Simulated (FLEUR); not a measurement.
**How the basis cutoff moves the magnetism of MnSe**

Two starts of MnSe are run at each rung of the basis cutoff. Which rung is enough?

Method: PBE with U = 3.2 eV on Mn d; all-electron FLAPW, Dirac cores, scalar-relativistic bands, in FLEUR MaX-R8.1.

Report form: the programs' logs are mostly left out.

The database entry behind the starting cell is an old determination (1938), so it need not match the best structure at ambient conditions.

## (1) The structure

The structure is cubic, space group F-43m (No. 216). The conventional cell has a = 5.820 Å, b = 5.820 Å, c = 5.820 Å, α = 90.00°, β = 90.00°, γ = 90.00°. Nearest to Mn lie 4 Se at 2.52 Å. Se has 4 Mn at 2.52 Å nearest. Farther neighbours and most contacts between anions are not listed.

Structure file:

```xyz
2
Lattice="0.0000 2.9100 2.9100 2.9100 0.0000 2.9100 2.9100 2.9100 0.0000" Properties=species:S:1:pos:R:3 pbc="T T T"
Mn    0.0000    0.0000    0.0000
Se    1.4550    1.4550    1.4550
```

## (2) Rung 1 (Kmax 2.16 1/bohr), start ferro +

The ladder starts at a small basis and climbs, to see from where on the results stand still.

inpgen writes inp.xml from crystal.txt; cutoffs, mixing, functional, smearing and local orbitals are then set in the file. The k list default-1 (kpts.xml, not shown) is a Γ-centred 6×6×6 mesh; where the ranks do not divide the number of points, some are split in two of half the weight.

The input, inp.xml:

```
<?xml version="1.0" encoding="UTF-8" standalone="no"?>
<fleurInput fleurInputVersion="0.39">
   <comment>
      MnSe
   </comment>
   <calculationSetup>
      <cutoffs Kmax="2.16" Gmax="6.5" GmaxXC="6.5" numbands="0"/>
      <scfLoop itmax="130" minDistance="0.0001" maxIterBroyd="15" imix="Anderson" alpha="0.05" precondParam="0.0" spinf="2.0" sdNocoIR="T"/>
      <coreElectrons ctail="T" frcor="F" kcrel="0" coretail_lmax="0"/>
      <xcFunctional name="pbe" relativisticCorrections="F"/>
      <magnetism jspins="2"/>
      <soc l_soc="F" theta="0.0" phi="0.0" spav="F"/>
      <expertModes spex="0" secvar="F"/>
      <geometryOptimization l_f="F" forcealpha="1.0" forcemix="BFGS" epsdisp="0.00001" epsforce="0.00001"/>
      <ldaU l_linMix="F" mixParam="0.05" spinf="1.0"/>
   </calculationSetup>
   <cell>
      <bzIntegration valenceElectrons="31.0" mode="hist" fermiSmearingEnergy="0.00183747">
         <kPointListSelection listName="default-1"/>
         <xi:include xmlns:xi="http://www.w3.org/2001/XInclude" href="kpts.xml"> </xi:include>
      </bzIntegration>
      <xi:include xmlns:xi="http://www.w3.org/2001/XInclude" href="sym.xml"> </xi:include>
      <bulkLattice scale="1.0">
         <bravaisMatrix>
            <row-1>    0.0000000000000000     5.4991030225859996     5.4991030225859996</row-1>
            <row-2>    5.4991030225859996     0.0000000000000000     5.4991030225859996</row-2>
            <row-3>    5.4991030225859996     5.4991030225859996     0.0000000000000000</row-3>
         </bravaisMatrix>
      </bulkLattice>
   </cell>
   <atomSpecies>
      <species name="Manganese 4.500" element="Mn" atomicNumber="25">
         <mtSphere radius="2.32" gridPoints="767" logIncrement="0.016"/>
         <atomicCutoffs lmax="8" lnonsphr="6"/>
         <electronConfig flipSpins="F">
            <coreConfig>(1s1/2) (2s1/2) (2p1/2) (2p3/2)</coreConfig>
            <valenceConfig>(3s1/2) (3p1/2) (3p3/2) (4s1/2) (3d3/2) (3d5/2)</valenceConfig>
            <stateOccupation state="(3d3/2)" spinUp="1.75" spinDown="0.25"/>
            <stateOccupation state="(3d5/2)" spinUp="3.0" spinDown="0.0"/>
         </electronConfig>
         <energyParameters s="4" p="4" d="3" f="4"/>
         <ldaU l="2" U="3.2" J="0.0" l_amf="F"/>
         <lo type="SCLO" l="0" n="3" eDeriv="0"/>
         <lo type="SCLO" l="1" n="3" eDeriv="0"/>
      </species>
      <species name="Selenium (Se)" element="Se" atomicNumber="34">
         <mtSphere radius="2.32" gridPoints="767" logIncrement="0.016"/>
         <atomicCutoffs lmax="8" lnonsphr="6"/>
         <electronConfig flipSpins="F">
            <coreConfig>(1s1/2) (2s1/2) (2p1/2) (2p3/2) (3s1/2) (3p1/2) (3p3/2)</coreConfig>
            <valenceConfig>(4s1/2) (3d3/2) (3d5/2) (4p1/2) (4p3/2)</valenceConfig>
            <stateOccupation state="(4p1/2)" spinUp="0.666667" spinDown="0.666667"/>
            <stateOccupation state="(4p3/2)" spinUp="1.333333" spinDown="1.333333"/>
         </electronConfig>
         <energyParameters s="4" p="4" d="3" f="4"/>
      </species>
   </atomSpecies>
   <atomGroups>
      <atomGroup species="Manganese 4.500">
         <relPos label="                   1">.0000000000 .0000000000 .0000000000</relPos>
         <force calculate="T" relaxXYZ="TTT"/>
      </atomGroup>
      <atomGroup species="Selenium (Se)">
         <relPos label="                   2">1.000/4.000 1.000/4.000 1.000/4.000</relPos>
         <force calculate="T" relaxXYZ="TTT"/>
      </atomGroup>
   </atomGroups>
   <output dos="F" band="F" slice="F">
      <bandDOS minEnergy="-.5*Htr" maxEnergy="0.5*Htr" sigma="0.015" storeEVData="T"/>
      <plotting iplot="0" polar="F">
         <plot TwoD="T" vec1="  1.0  0.0  0.0" vec2="  0.0  1.0  0.0" vec3="  0.0  0.0  1.0" zero="  0.0  0.0  0.0" file="plot"/>
      </plotting>
      <moessbauerParams electricFieldGradient="F" isomerShift="F" coreHyperfine="F" valenceHyperfine="F"/>
   </output>
</fleurInput>
```

The input, crystal.txt:

```
MnSe
&input film=F cartesian=F /
0.00000000000  2.91000000000  2.91000000000
2.91000000000  0.00000000000  2.91000000000
2.91000000000  2.91000000000  0.00000000000
1.8897261246
1.0 1.0 1.0

2
25 0.00000000000  0.00000000000  0.00000000000 : 4.500
34 0.25000000000  0.25000000000  0.25000000000

&kpt div1=6 div2=6 div3=6 gamma=T /
```

Run with:

```console
OMP_NUM_THREADS=1 inpgen -f crystal.txt > inpgen.log  # inp.xml is then edited as shown
OMP_NUM_THREADS=1 mpirun -n 4 fleur_MPI > fleur.log
```

The job ended after 8.6 s (4 MPI ranks of Arm Neoverse N1, shared host; peak memory 0.16 GiB; 34 s of CPU time).

Read from the output:

* free energy: -97637.8039 eV
* program's band gap on this mesh (in a metal only a level spacing): 0.2398 eV
* magnetization: 4.995 μB
* final state: ferromagnetic
* largest moment: 3.987 μB

After 19 cycles the largest moment stands at 3.99 μB.

## (3) Rung 1 (Kmax 2.16 1/bohr), start antiferro q=(0,0,1/2) +-

The second start gives the energy difference between the two end states, the quantity that is followed up the ladder. Its q is in fractions of the primitive cell's reciprocal vectors.

The k list default-1 (kpts.xml, not shown) is a Γ-centred 6×6×3 mesh.

Changes to inp.xml since step 2:

```diff
@@ -17,3 +17,3 @@
    <cell>
-      <bzIntegration valenceElectrons="31.0" mode="hist" fermiSmearingEnergy="0.00183747">
+      <bzIntegration valenceElectrons="62.0" mode="hist" fermiSmearingEnergy="0.00183747">
          <kPointListSelection listName="default-1"/>
@@ -26,3 +26,3 @@
             <row-2>    5.4991030225859996     0.0000000000000000     5.4991030225859996</row-2>
-            <row-3>    5.4991030225859996     5.4991030225859996     0.0000000000000000</row-3>
+            <row-3>   10.9982060451719992    10.9982060451719992     0.0000000000000000</row-3>
          </bravaisMatrix>
@@ -39,2 +39,16 @@
             <stateOccupation state="(3d5/2)" spinUp="3.0" spinDown="0.0"/>
+         </electronConfig>
+         <energyParameters s="4" p="4" d="3" f="4"/>
+         <ldaU l="2" U="3.2" J="0.0" l_amf="F"/>
+         <lo type="SCLO" l="0" n="3" eDeriv="0"/>
+         <lo type="SCLO" l="1" n="3" eDeriv="0"/>
+      </species>
+      <species name="Manganese -4.500" element="Mn" atomicNumber="25">
+         <mtSphere radius="2.32" gridPoints="767" logIncrement="0.016"/>
+         <atomicCutoffs lmax="8" lnonsphr="6"/>
+         <electronConfig flipSpins="F">
+            <coreConfig>(1s1/2) (2s1/2) (2p1/2) (2p3/2)</coreConfig>
+            <valenceConfig>(3s1/2) (3p1/2) (3p3/2) (4s1/2) (3d3/2) (3d5/2)</valenceConfig>
+            <stateOccupation state="(3d3/2)" spinUp="0.25" spinDown="1.75"/>
+            <stateOccupation state="(3d5/2)" spinUp="0.0" spinDown="3.0"/>
          </electronConfig>
@@ -62,4 +76,12 @@
       </atomGroup>
+      <atomGroup species="Manganese -4.500">
+         <relPos label="                   2">.0000000000 .0000000000 1.000/2.000</relPos>
+         <force calculate="T" relaxXYZ="TTT"/>
+      </atomGroup>
       <atomGroup species="Selenium (Se)">
-         <relPos label="                   2">1.000/4.000 1.000/4.000 1.000/4.000</relPos>
+         <relPos label="                   3">1.000/4.000 1.000/4.000 1.000/8.000</relPos>
+         <force calculate="T" relaxXYZ="TTT"/>
+      </atomGroup>
+      <atomGroup species="Selenium (Se)">
+         <relPos label="                   4">1.000/4.000 1.000/4.000 -3.000/8.000</relPos>
          <force calculate="T" relaxXYZ="TTT"/>
```

The input, crystal.txt:

```
MnSe
&input film=F cartesian=F /
0.00000000000  2.91000000000  2.91000000000
2.91000000000  0.00000000000  2.91000000000
5.82000000000  5.82000000000  0.00000000000
1.8897261246
1.0 1.0 1.0

4
25 0.00000000000  0.00000000000  0.00000000000 : 4.500
25 0.00000000000  0.00000000000  0.50000000000 : -4.500
34 0.25000000000  0.25000000000  0.12500000000
34 0.25000000000  0.25000000000  0.62500000000

&kpt div1=6 div2=6 div3=3 gamma=T /
```

The job ended after 35 s (4 MPI ranks; peak memory 0.41 GiB; 2.3 min of CPU time).

Spin moment in the muffin-tin sphere by atom:

```
atom  spin moment in the muffin-tin sphere (μB)
 Mn1                                       3.83
 Mn2                                      -3.83
 Se3                                       0.07
 Se4                                      -0.07
```

Read from the output:

- free energy: -195275.8786 eV
- program's band gap on this mesh (in a metal only a level spacing): 0.5813 eV
- magnetization: 0 μB
- final state: antiferromagnetic

This start lies -135.4 meV a seeded atom from the first; its largest moment is 3.83 μB.

## (4) Rung 2 (Kmax 2.7 1/bohr), start ferro +

The k list default-1 (kpts.xml, not shown) is a Γ-centred 6×6×6 mesh.

Changes to inp.xml since step 3:

```diff
@@ -6,3 +6,3 @@
    <calculationSetup>
-      <cutoffs Kmax="2.16" Gmax="6.5" GmaxXC="6.5" numbands="0"/>
+      <cutoffs Kmax="2.7" Gmax="8.1" GmaxXC="8.1" numbands="0"/>
       <scfLoop itmax="130" minDistance="0.0001" maxIterBroyd="15" imix="Anderson" alpha="0.05" precondParam="0.0" spinf="2.0" sdNocoIR="T"/>
@@ -17,3 +17,3 @@
    <cell>
-      <bzIntegration valenceElectrons="62.0" mode="hist" fermiSmearingEnergy="0.00183747">
+      <bzIntegration valenceElectrons="31.0" mode="hist" fermiSmearingEnergy="0.00183747">
          <kPointListSelection listName="default-1"/>
@@ -26,3 +26,3 @@
             <row-2>    5.4991030225859996     0.0000000000000000     5.4991030225859996</row-2>
-            <row-3>   10.9982060451719992    10.9982060451719992     0.0000000000000000</row-3>
+            <row-3>    5.4991030225859996     5.4991030225859996     0.0000000000000000</row-3>
          </bravaisMatrix>
@@ -39,16 +39,2 @@
             <stateOccupation state="(3d5/2)" spinUp="3.0" spinDown="0.0"/>
-         </electronConfig>
-         <energyParameters s="4" p="4" d="3" f="4"/>
-         <ldaU l="2" U="3.2" J="0.0" l_amf="F"/>
-         <lo type="SCLO" l="0" n="3" eDeriv="0"/>
-         <lo type="SCLO" l="1" n="3" eDeriv="0"/>
-      </species>
-      <species name="Manganese -4.500" element="Mn" atomicNumber="25">
-         <mtSphere radius="2.32" gridPoints="767" logIncrement="0.016"/>
-         <atomicCutoffs lmax="8" lnonsphr="6"/>
-         <electronConfig flipSpins="F">
-            <coreConfig>(1s1/2) (2s1/2) (2p1/2) (2p3/2)</coreConfig>
-            <valenceConfig>(3s1/2) (3p1/2) (3p3/2) (4s1/2) (3d3/2) (3d5/2)</valenceConfig>
-            <stateOccupation state="(3d3/2)" spinUp="0.25" spinDown="1.75"/>
-            <stateOccupation state="(3d5/2)" spinUp="0.0" spinDown="3.0"/>
          </electronConfig>
@@ -76,12 +62,4 @@
       </atomGroup>
-      <atomGroup species="Manganese -4.500">
-         <relPos label="                   2">.0000000000 .0000000000 1.000/2.000</relPos>
-         <force calculate="T" relaxXYZ="TTT"/>
-      </atomGroup>
       <atomGroup species="Selenium (Se)">
-         <relPos label="                   3">1.000/4.000 1.000/4.000 1.000/8.000</relPos>
-         <force calculate="T" relaxXYZ="TTT"/>
-      </atomGroup>
-      <atomGroup species="Selenium (Se)">
-         <relPos label="                   4">1.000/4.000 1.000/4.000 -3.000/8.000</relPos>
+         <relPos label="                   2">1.000/4.000 1.000/4.000 1.000/4.000</relPos>
          <force calculate="T" relaxXYZ="TTT"/>
```

The input, crystal.txt:

```
MnSe
&input film=F cartesian=F /
0.00000000000  2.91000000000  2.91000000000
2.91000000000  0.00000000000  2.91000000000
2.91000000000  2.91000000000  0.00000000000
1.8897261246
1.0 1.0 1.0

2
25 0.00000000000  0.00000000000  0.00000000000 : 4.500
34 0.25000000000  0.25000000000  0.25000000000

&kpt div1=6 div2=6 div3=6 gamma=T /
```

The job ended after 9.2 s (4 MPI ranks; peak memory 0.19 GiB; 36 s of CPU time).

Read from the output:

* free energy: -97655.1218 eV
* program's band gap on this mesh (in a metal only a level spacing): 0.8355 eV
* magnetization: 5 μB
* final state: ferromagnetic
* largest moment: 4.479 μB

The largest moment moves by +0.49 μB from rung 1, at 1.1 times its CPU time.

## (5) Rung 2 (Kmax 2.7 1/bohr), start antiferro q=(0,0,1/2) +-

The k list default-1 (kpts.xml, not shown) is a Γ-centred 6×6×3 mesh.

Changes to inp.xml since step 4:

```diff
@@ -17,3 +17,3 @@
    <cell>
-      <bzIntegration valenceElectrons="31.0" mode="hist" fermiSmearingEnergy="0.00183747">
+      <bzIntegration valenceElectrons="62.0" mode="hist" fermiSmearingEnergy="0.00183747">
          <kPointListSelection listName="default-1"/>
@@ -26,3 +26,3 @@
             <row-2>    5.4991030225859996     0.0000000000000000     5.4991030225859996</row-2>
-            <row-3>    5.4991030225859996     5.4991030225859996     0.0000000000000000</row-3>
+            <row-3>   10.9982060451719992    10.9982060451719992     0.0000000000000000</row-3>
          </bravaisMatrix>
@@ -39,2 +39,16 @@
             <stateOccupation state="(3d5/2)" spinUp="3.0" spinDown="0.0"/>
+         </electronConfig>
+         <energyParameters s="4" p="4" d="3" f="4"/>
+         <ldaU l="2" U="3.2" J="0.0" l_amf="F"/>
+         <lo type="SCLO" l="0" n="3" eDeriv="0"/>
+         <lo type="SCLO" l="1" n="3" eDeriv="0"/>
+      </species>
+      <species name="Manganese -4.500" element="Mn" atomicNumber="25">
+         <mtSphere radius="2.32" gridPoints="767" logIncrement="0.016"/>
+         <atomicCutoffs lmax="8" lnonsphr="6"/>
+         <electronConfig flipSpins="F">
+            <coreConfig>(1s1/2) (2s1/2) (2p1/2) (2p3/2)</coreConfig>
+            <valenceConfig>(3s1/2) (3p1/2) (3p3/2) (4s1/2) (3d3/2) (3d5/2)</valenceConfig>
+            <stateOccupation state="(3d3/2)" spinUp="0.25" spinDown="1.75"/>
+            <stateOccupation state="(3d5/2)" spinUp="0.0" spinDown="3.0"/>
          </electronConfig>
@@ -62,4 +76,12 @@
       </atomGroup>
+      <atomGroup species="Manganese -4.500">
+         <relPos label="                   2">.0000000000 .0000000000 1.000/2.000</relPos>
+         <force calculate="T" relaxXYZ="TTT"/>
+      </atomGroup>
       <atomGroup species="Selenium (Se)">
-         <relPos label="                   2">1.000/4.000 1.000/4.000 1.000/4.000</relPos>
+         <relPos label="                   3">1.000/4.000 1.000/4.000 1.000/8.000</relPos>
+         <force calculate="T" relaxXYZ="TTT"/>
+      </atomGroup>
+      <atomGroup species="Selenium (Se)">
+         <relPos label="                   4">1.000/4.000 1.000/4.000 -3.000/8.000</relPos>
          <force calculate="T" relaxXYZ="TTT"/>
```

The input, crystal.txt:

```
MnSe
&input film=F cartesian=F /
0.00000000000  2.91000000000  2.91000000000
2.91000000000  0.00000000000  2.91000000000
5.82000000000  5.82000000000  0.00000000000
1.8897261246
1.0 1.0 1.0

4
25 0.00000000000  0.00000000000  0.00000000000 : 4.500
25 0.00000000000  0.00000000000  0.50000000000 : -4.500
34 0.25000000000  0.25000000000  0.12500000000
34 0.25000000000  0.25000000000  0.62500000000

&kpt div1=6 div2=6 div3=3 gamma=T /
```

Run time: 44 s. Hardware: 4 MPI ranks; peak memory 0.4 GiB; 2.9 min of CPU time.

Read from the output:

* free energy: -195310.3882 eV
* program's band gap on this mesh (in a metal only a level spacing): 1.865 eV
* magnetization: 0 μB
* final state: antiferromagnetic
* largest moment: 4.401 μB

This start lies -72.3 meV a seeded atom from the first, a change of +63.1 meV since rung 1; its largest moment is 4.40 μB.

## (6) Rung 3 (Kmax 3.24 1/bohr), start ferro +

The k list default-1 (kpts.xml, not shown) is a Γ-centred 6×6×6 mesh.

Changes to inp.xml since step 5:

```diff
@@ -6,3 +6,3 @@
    <calculationSetup>
-      <cutoffs Kmax="2.7" Gmax="8.1" GmaxXC="8.1" numbands="0"/>
+      <cutoffs Kmax="3.24" Gmax="9.7" GmaxXC="9.7" numbands="0"/>
       <scfLoop itmax="130" minDistance="0.0001" maxIterBroyd="15" imix="Anderson" alpha="0.05" precondParam="0.0" spinf="2.0" sdNocoIR="T"/>
@@ -17,3 +17,3 @@
    <cell>
-      <bzIntegration valenceElectrons="62.0" mode="hist" fermiSmearingEnergy="0.00183747">
+      <bzIntegration valenceElectrons="31.0" mode="hist" fermiSmearingEnergy="0.00183747">
          <kPointListSelection listName="default-1"/>
@@ -26,3 +26,3 @@
             <row-2>    5.4991030225859996     0.0000000000000000     5.4991030225859996</row-2>
-            <row-3>   10.9982060451719992    10.9982060451719992     0.0000000000000000</row-3>
+            <row-3>    5.4991030225859996     5.4991030225859996     0.0000000000000000</row-3>
          </bravaisMatrix>
@@ -39,16 +39,2 @@
             <stateOccupation state="(3d5/2)" spinUp="3.0" spinDown="0.0"/>
-         </electronConfig>
-         <energyParameters s="4" p="4" d="3" f="4"/>
-         <ldaU l="2" U="3.2" J="0.0" l_amf="F"/>
-         <lo type="SCLO" l="0" n="3" eDeriv="0"/>
-         <lo type="SCLO" l="1" n="3" eDeriv="0"/>
-      </species>
-      <species name="Manganese -4.500" element="Mn" atomicNumber="25">
-         <mtSphere radius="2.32" gridPoints="767" logIncrement="0.016"/>
-         <atomicCutoffs lmax="8" lnonsphr="6"/>
-         <electronConfig flipSpins="F">
-            <coreConfig>(1s1/2) (2s1/2) (2p1/2) (2p3/2)</coreConfig>
-            <valenceConfig>(3s1/2) (3p1/2) (3p3/2) (4s1/2) (3d3/2) (3d5/2)</valenceConfig>
-            <stateOccupation state="(3d3/2)" spinUp="0.25" spinDown="1.75"/>
-            <stateOccupation state="(3d5/2)" spinUp="0.0" spinDown="3.0"/>
          </electronConfig>
@@ -76,12 +62,4 @@
       </atomGroup>
-      <atomGroup species="Manganese -4.500">
-         <relPos label="                   2">.0000000000 .0000000000 1.000/2.000</relPos>
-         <force calculate="T" relaxXYZ="TTT"/>
-      </atomGroup>
       <atomGroup species="Selenium (Se)">
-         <relPos label="                   3">1.000/4.000 1.000/4.000 1.000/8.000</relPos>
-         <force calculate="T" relaxXYZ="TTT"/>
-      </atomGroup>
-      <atomGroup species="Selenium (Se)">
-         <relPos label="                   4">1.000/4.000 1.000/4.000 -3.000/8.000</relPos>
+         <relPos label="                   2">1.000/4.000 1.000/4.000 1.000/4.000</relPos>
          <force calculate="T" relaxXYZ="TTT"/>
```

The input, crystal.txt:

```
MnSe
&input film=F cartesian=F /
0.00000000000  2.91000000000  2.91000000000
2.91000000000  0.00000000000  2.91000000000
2.91000000000  2.91000000000  0.00000000000
1.8897261246
1.0 1.0 1.0

2
25 0.00000000000  0.00000000000  0.00000000000 : 4.500
34 0.25000000000  0.25000000000  0.25000000000

&kpt div1=6 div2=6 div3=6 gamma=T /
```

Wall time 13 s (4 MPI ranks); peak memory 0.2 GiB.

This step gave:

```
free energy                                                       : -97657.6924 eV
program's band gap on this mesh (in a metal only a level spacing) : 0.8174 eV
magnetization                                                     : 5 μB
final state                                                       : ferromagnetic
largest moment                                                    : 4.554 μB
```

The largest moment moves by +0.08 μB from rung 2, at 1.4 times its CPU time.

[end of part 1 of 3]

[Logs and program files are shortened in this print: banners, set-up blocks, solver, clock and traceback lines can be left out without a mark of their own.]

[Logs are printed without paths, hosts, clocks, repeated set-up lines and the standing remarks that a program may print on its own settings, such as how far it seeks lower states.]

[Hosts, paths, dates, database ids (printed as entryN), source tags and the programs' standing remarks are cut or masked in the printed files.]

[Where a cell is said to come from a database of computed structures, the database is the Materials Project.]
